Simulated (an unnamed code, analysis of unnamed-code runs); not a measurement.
**LiCl (Fm-3m):Li_i (8-fold void), thermodynamic levels from a 54-atom cell**

Aim: at which Fermi levels does Li_i (8-fold void) in LiCl (Fm-3m) change its charge? The model is a cell of 54 host atoms with 1 Li put in.

Method: place-levels on PBE runs: charge-transition levels and formation energies with image-charge correction and potential alignment at the atomic sites; PAW set soft_1, in the unnamed code.

This is a report of a sequence of runs, with most program output left out.

### Step 1. The starting structure

The cell holds 55 atoms: 28 Li and 27 Cl. Its edges and angles: a = 10.923 Å, b = 10.923 Å, c = 10.923 Å, α = 60.0°, β = 60.0°, γ = 60.0°. It derives from LiCl (space group Fm-3m). Nearest the centre at fractional (0.250, 0.917, 0.250): Li55 at 0.00 Å, Li21 at 2.23 Å, Cl2 at 2.23 Å, Cl32 at 2.23 Å, Cl16 at 2.23 Å, Li19 at 2.23 Å, Li3 at 2.23 Å, Cl14 at 2.23 Å.

Structure file:

```xyz
55
Lattice="0.0000 7.7238 7.7238 7.7238 0.0000 7.7238 7.7238 7.7238 0.0000" Properties=species:S:1:pos:R:3 pbc="T T T"
Li    0.0000    0.0000    0.0000
Cl    2.5746    2.5746    2.5746
Li    2.5746    2.5746    0.0000
Cl    5.1492    5.1492    2.5746
Li    5.1492    5.1492    0.0000
Cl    7.7238    7.7238    2.5746
Li    2.5746    0.0000    2.5746
Cl    5.1492    2.5746    5.1492
Li    5.1492    2.5746    2.5746
Cl    7.7238    5.1492    5.1492
Li    7.7238    5.1492    2.5746
Cl   10.2984    7.7238    5.1492
Li    5.1492    0.0000    5.1492
Cl    7.7238    2.5746    7.7238
Li    7.7238    2.5746    5.1492
Cl   10.2984    5.1492    7.7238
Li   10.2984    5.1492    5.1492
Cl   12.8730    7.7238    7.7238
Li    0.0000    2.5746    2.5746
Cl    2.5746    5.1492    5.1492
Li    2.5746    5.1492    2.5746
Cl    5.1492    7.7238    5.1492
Li    5.1492    7.7238    2.5746
Cl    7.7238   10.2984    5.1492
Li    2.5746    2.5746    5.1492
Cl    5.1492    5.1492    7.7238
Li    5.1492    5.1492    5.1492
Cl    7.7238    7.7238    7.7238
Li    7.7238    7.7238    5.1492
Cl   10.2984   10.2984    7.7238
Li    5.1492    2.5746    7.7238
Cl    7.7238    5.1492   10.2984
Li    7.7238    5.1492    7.7238
Cl   10.2984    7.7238   10.2984
Li   10.2984    7.7238    7.7238
Cl   12.8730   10.2984   10.2984
Li    0.0000    5.1492    5.1492
Cl    2.5746    7.7238    7.7238
Li    2.5746    7.7238    5.1492
Cl    5.1492   10.2984    7.7238
Li    5.1492   10.2984    5.1492
Cl    7.7238   12.8730    7.7238
Li    2.5746    5.1492    7.7238
Cl    5.1492    7.7238   10.2984
Li    5.1492    7.7238    7.7238
Cl    7.7238   10.2984   10.2984
Li    7.7238   10.2984    7.7238
Cl   10.2984   12.8730   10.2984
Li    5.1492    5.1492   10.2984
Cl    7.7238    7.7238   12.8730
Li    7.7238    7.7238   10.2984
Cl   10.2984   10.2984   12.8730
Li   10.2984   10.2984   10.2984
Cl   12.8730   12.8730   12.8730
Li    9.0111    3.8619    9.0111
```

The host's dielectric constants go in as inputs: 3.15 for the electrons alone, 9.35 with the ions, computed on the host (DFPT, PBEsol, on the LDA cell), and a cell off the functional's own equilibrium shifts the ionic part.

The cell's shortest repeat is 10.9 Å.

### Step 2. Charge states

Levels follow from differences of total energies between charge states, each relaxed by itself.

Random displacements of about 0.05 Å break the site symmetry at the start, so that the relaxation can reach a distorted minimum if there is one. Forces are taken at the zone centre alone. The cell holds 1 electron fewer than the neutral one, with a uniform background that keeps it neutral on the whole.

The sampling was tested on the host first: at the k-points planned (1x1x1 Gamma-centred) its energy lies 0.025 eV an atom from the dense-mesh value, so the final energies take a denser sampling.

One state's input; the others differ in charge, spin, start and seed, and in occupations where the table says so.

Contents of qp1.relax_smeared/input.yaml:

```yaml
crystal:
  lattice:
    - [0.0, 2.57460719, 2.57460719]
    - [2.57460719, 0.0, 2.57460719]
    - [2.57460719, 2.57460719, 0.0]
  atoms:
    - { symbol: Li, position: [0.0, 0.0, 0.0] }
    - { symbol: Cl, position: [0.5, 0.5, 0.5] }
  supercell: [3, 3, 3]
  defects: [{ interstitial: { symbol: Li, position: [0.25, 0.916667, 0.25] } }]
total_charge: 1
basis:
  ecutwfc: 420
  xc_grid: 2
hamiltonian:
  xc: pbe
  pseudopotentials: { kind: paw, paw: { folder: soft_1 } }
kpoints:
  mp_grid: { grid: [1, 1, 1] }
scf:
  occupations: { method: fermi_dirac, width: 0.01 }
  max_iter: 80
output:
  forces: true
  charged_corrections: { epsilon: 3.15, static_epsilon: 9.35 }
relax:
  f_tol: 0.01
  max_steps: 80
  random_displacement: { amplitude: 0.05, seed: 8423 }
checkpoint:
  write: "../qp1.relax_smeared.run"
  compress: false
  write_wavefunctions: true
  write_every: 100000
```

On the command line:

```console
$ dft run input.yaml --threads 4 --pin off --max-ram 7536MiB --backend cpu --events-out ev --progress --plain --runs-dir out
```

The relaxed structure is kept and the sampling changed to a 2×2×2 shifted mesh.

The run of this state that the levels use, under PBE:

Contents of qp1.point/input.yaml:

```yaml
crystal:
  checkpoint: "../qp1.relax_smeared.run"
  host: checkpoint
total_charge: 1
basis:
  ecutwfc: 420
  xc_grid: 2
hamiltonian:
  xc: pbe
  pseudopotentials: { kind: paw, paw: { folder: soft_1 } }
kpoints:
  mp_grid: { grid: [2, 2, 2], shift: [0.5, 0.5, 0.5] }
scf:
  occupations: { method: fermi_dirac, width: 0.01 }
  max_iter: 80
output:
  forces: true
  eigenvalues: true
  charged_corrections:
    epsilon: 3.15
    static_epsilon: 9.35
    defect_position: [0.25, 0.916667, 0.25]
  eigenstates: { localisation: true }
  populations: true
  band_densities: [{ bands: [v1, v1] }, { bands: [c1, c1] }]
  write_density: true
  write_potential: true
  volumetric_format: npy
checkpoint:
  read: "../qp1.relax_smeared.run"
  write: "../qp1.point.run"
  compress: false
  write_wavefunctions: false
  write_every: 100000
```

Relaxations under PBE at the zone centre alone; times on 4 threads of Arm Neoverse V1, shared host:

```tsv
charge	moment (μB)	occupations	outcome	steps	largest displacement against the far atoms (Å)	time
0	1	fermi-dirac	converged	5	0.47	44 s
+1	0	fermi-dirac	converged	5	0.46	19 s
```

Single points under PBE at a 2×2×2 shifted mesh; times on 4 threads of Arm Neoverse V1, shared host:

```tsv
charge	moment (μB)	occupations	outcome	time
0	1	fermi-dirac	converged	2.3 min
+1	0	fermi-dirac	converged	74 s
```

Distances (Å) from Li55 to the nearest atoms after relaxation with PBE:

```tsv
charge	moment (μB)	1.	2.	3.	4.	5.	6.
0	1	Cl 2.26	Cl 2.26	Cl 2.26	Cl 2.26	Li 2.69	Li 2.69
+1	0	Cl 2.24	Cl 2.24	Cl 2.24	Cl 2.24	Li 2.68	Li 2.68
```

### Step 3. place-levels, PBE

A charged cell interacts with its images and the background, and its potential has another zero than the host's. place-levels removes the first by a point-charge model, screened by the static dielectric constant since the ions have relaxed around the charge, and the second by comparing potentials at atoms far from the defect.

The host is a run of the defect-free crystal in the same cutoffs, grids and k-points, so that basis and sampling errors cancel in part in the differences. The host is run in a cell of 2 atoms on a matching mesh. Its band edges are searched through the zone by a band path, so the gap is smaller than, or equal to, that on the mesh. Chemical potentials are energies per atom of Li (bcc), run with the same functional and cutoff.

Contents of levels.point.yaml:

```yaml
host:
  run: host.point.run
states: [q0_M1.point.run, qp1.point.run]
geometry_from:
  q0_M1.point.run: q0_M1.relax_smeared.run
  qp1.point.run: qp1.relax_smeared.run
chemical_potentials:
  Li:
    energy: -204.686116
    dataset: <sha256 of the dataset>
epsilon: 3.15
static_epsilon: 9.35
vertical:
  - { from: qp1.point.run, to: qp1.point_neutral.run }
```

On the command line:

```console
$ dft place-levels levels.point.yaml -- --threads 4 --pin off --max-ram 7536MiB
```

Wall time 0.18 s (4 threads of Arm Neoverse V1, shared host).

Levels between the charges placed, in eV above the valence top:

```tsv
	gap (eV)	(+1/0)
PBE	6.26	6.27
```

Corrections by state:

```tsv
charge	moment (μB)	image terms and alignment (eV)	band filling (eV)	ε used	over the lowest of its charge, as the program ranks them, band filling apart (eV)
+1	0.0	0.297	-	9.35	0.000
0	1.0	0.000	-0.220	-	0.000
```

The charged structures listed were also run neutral, and place-levels reads from each pair, by the potential or the spins, how wide the charge is by which they differ; that can be the carrier of either run.

```tsv
charge	rms radius (Å)	spread where it is widest against the cell (Å)	wide from (Å)	reading
+1	4.3	2.48	1.54	wide
```

The neutral runs of these pairs need not share the spin of the lowest neutral state, and very wide values only mean spread over the cell.

From the program's caveats on the states, each cut to its opening words:

- charge +1: it parts from the run at its places by a charge that spreads by about 2.5 Å along one vector (1.5 Å or more is wide), by its potential at epsilon 3.15, taken [...]
- charge +1: its displacements don't fall off away from the defect: farther atoms stand 0.024 Å off the host's places
- charge 0 (1 μB): a band-filling correction moves a carrier to the host's band edge, which changes its energy by -0.220 eV
- charge 0 (1 μB): its displacements don't fall off away from the defect: farther atoms stand 0.022 Å off the host's places
- charge 0 (1 μB): its moments are held at its close (magnetization.spin_locking), by a field of 0.192 eV a Bohr magneton, and its energy and levels are of the state that this [...]

The host's formation energy from the elements is -1.852 eV per atom; it sets how far the chemical potentials can move.

Formation energies (eV), Cl-rich (Δμ(Cl) = 0.00 eV, Δμ(Li) = -3.70 eV):

```tsv
charge	Fermi level at the valence top	at the conduction bottom
+1	0.40	6.66
0	6.67	6.67
```

Formation energies (eV), Li-rich (Δμ(Li) = 0.00 eV, Δμ(Cl) = -3.70 eV):

```tsv
charge	Fermi level at the valence top	at the conduction bottom
+1	-3.31	2.96
0	2.96	2.96
```

### Step 4. The same at the relaxations' own k-points

The relaxations' own energies give the levels at their sampling, for comparison.

Contents of levels.relax_mesh.yaml:

```yaml
host:
  run: host.relax.run
states: [q0_M1.relax_smeared.run, qp1.relax_smeared.run]
chemical_potentials:
  Li:
    energy: -204.686116
    dataset: <sha256 of the dataset>
```

On the command line:

```console
$ dft place-levels levels.relax_mesh.yaml -- --threads 4 --pin off --max-ram 7536MiB
```

Run time: 0.07 s. Hardware: 4 threads.

Levels between neighbouring charges, in eV above the valence top:

```tsv
	gap (eV)	(+1/0)
the zone centre alone	6.25	5.94
a 2×2×2 shifted mesh	6.26	6.27
```

Going from the zone centre alone to a 2×2×2 shifted mesh moves formation energies against the elements by up to 0.32 eV; band-filling terms, which differ between samplings, are in these energies.

### Step 5. What a wrong or other choice does

In this try the input is made faulty on purpose, to show what that does.

Another version of the file is tried.

levels.try0.yaml is levels.point.yaml with these lines changed:

```diff
-states: [q0_M1.point.run, qp1.point.run]
+states: [q0_M1.relax_smeared.run, qp1.point.run]
-  q0_M1.point.run: q0_M1.relax_smeared.run
```

On the command line:

```console
$ dft place-levels levels.try0.yaml -- --threads 4 --pin off --max-ram 7536MiB
```

It took 0.14 s on 4 threads of Arm Neoverse V1, shared host.

The change: a state from another k-mesh.

No levels were formed: the file was rejected.

### Step 6. Results

```json
{
  "gap of the host": "6.26 eV (PBE)",
  "level (plus 1/0)": "6.27 eV above the valence top, past the conduction bottom (6.49 eV above the valence top without the band-filling term)",
  "lowest of the charges placed, just above the valence top (0.02 eV)": "+1",
  "lowest of the charges placed, just below the conduction bottom (0.02 eV)": "+1",
  "lowest formation energy at mid-gap of the charges run, Cl-rich": "3.53 eV",
  "lowest formation energy at mid-gap of the charges run, Li-rich": "-0.17 eV"
}
```

In words: Of the charges placed (0 and +1), +1 is the lowest from 0.02 eV above the valence top to 0.02 eV below the conduction bottom, a gap of 6.26 eV. Charges above +1 and below 0 were not placed, so these runs say nothing of levels that involve them. States placed: +1 at 0 μB; 0 at 1 μB. Other spin states or structures, where not listed, weren't placed. The program finds carriers beyond a band edge of the host and adds a band-filling term at charge 0 (-0.22 eV); steps to such a charge show no bound level, and a defect level inside a band would be read the same way. Going from the zone centre alone to a 2×2×2 shifted mesh moves formation energies against the elements by up to 0.32 eV; band-filling terms, which differ between samplings, are in these energies. What this leaves open: PBE makes the gap too small and tends to spread out bound carriers; where a gas molecule sets a chemical potential or the host's formation energy, its binding is uncorrected.

[Logs are printed without paths, hosts, clocks, repeated set-up lines and the standing remarks that a program may print on its own settings, such as how far it seeks lower states.]

[Hosts, paths, dates, database ids (printed as entryN), source tags and the programs' standing remarks are cut or masked in the printed files.]

[Where a table of states has a column of steps, it counts the stored structures, which are thinned; the runs took as many ionic steps or more.]

[A defect's name tells the site on which it was built; relaxed atoms can leave that site.]

[For some hosts the program warned that the k-mesh of the response run may be too coarse for force constants and the static dielectric constant; such warnings are not shown here.]
